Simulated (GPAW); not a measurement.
Two runs on SrWO4 (I4_1/a).

```
Sr W O
1.0
    -2.72011    2.72011    5.96993
     2.72011   -2.72011    5.96993
     2.72011    2.72011   -5.96993
Sr W O
2 2 8
Direct
  0.75000 0.25000 0.50000
  0.00000 0.00000 0.00000
  0.25000 0.75000 0.50000
  0.50000 0.50000 0.00000
  0.44084 0.81857 0.09340
  0.56857 0.97518 0.87773
  0.09744 0.69084 0.12227
  0.72518 0.34744 0.90660
  0.02482 0.90256 0.59340
  0.65256 0.55916 0.37773
  0.18143 0.27482 0.62227
  0.30916 0.43143 0.40660
```

The cell and positions are those that the Materials Project relaxed with its own functionals (PBE, PBE+U or r2SCAN), kept fixed. Spin-orbit coupling is left out unless a run names it.

The first (GPAW, G0W0 on LDA, PAW, 4×4×4 mesh, 97 bands, screening to 39 eV, Godby-Needs plasmon pole) moved the gap on the mesh from 4.32 eV to 7.29 eV.

What gap does the second give (GPAW, one-shot HSE06 on LDA, PAW, 4×4×4 mesh, static)?

6.45 eV, that is −0.85 eV from the first. A hybrid holds a fixed share of exchange, and no screening is computed.

Wall times in the study that this comes from, which may hold more runs than are used here (GPAW, SrWO4, 12 atoms, cutoff 600 eV):

| run | level | k-mesh | bands | screening cutoff | frequencies | hardware | wall time |
| --- | --- | --- | --- | --- | --- | --- | --- |
| SCF | LDA | 6×6×6 | – | – | – | 8 MPI ranks of Arm Neoverse V1, shared host | 3.3 min |
| states at fixed density | LDA | 4×4×4 | 604 | – | – | 8 MPI ranks of Arm Neoverse V1, shared host | 12 min |
| G0W0 | LDA | 4×4×4 | 97 | 39 eV | plasmon pole | 8 MPI ranks of Arm Neoverse V1, shared host | 7.2 min |
| hybrid levels | HSE06 on LDA | 4×4×4 | – | – | – | 8 MPI ranks of Arm Neoverse V1, overloaded host | 26 s |

Each time is that of one step. Some steps read the files of earlier runs, which need not all be listed here.

[Paths, hosts, dates, memory and timing lines, banners, echoed tables and standing remarks are left out of the program output.]

[Logs are printed without paths, hosts, clocks, repeated set-up lines and the standing remarks that a program may print on its own settings, such as how far it seeks lower states.]

[Runs of the session that timed out or met a known fault of the program may be left out.]

[Hosts, paths, dates, database ids (printed as entryN), source tags and the programs' standing remarks are cut or masked in the printed files.]
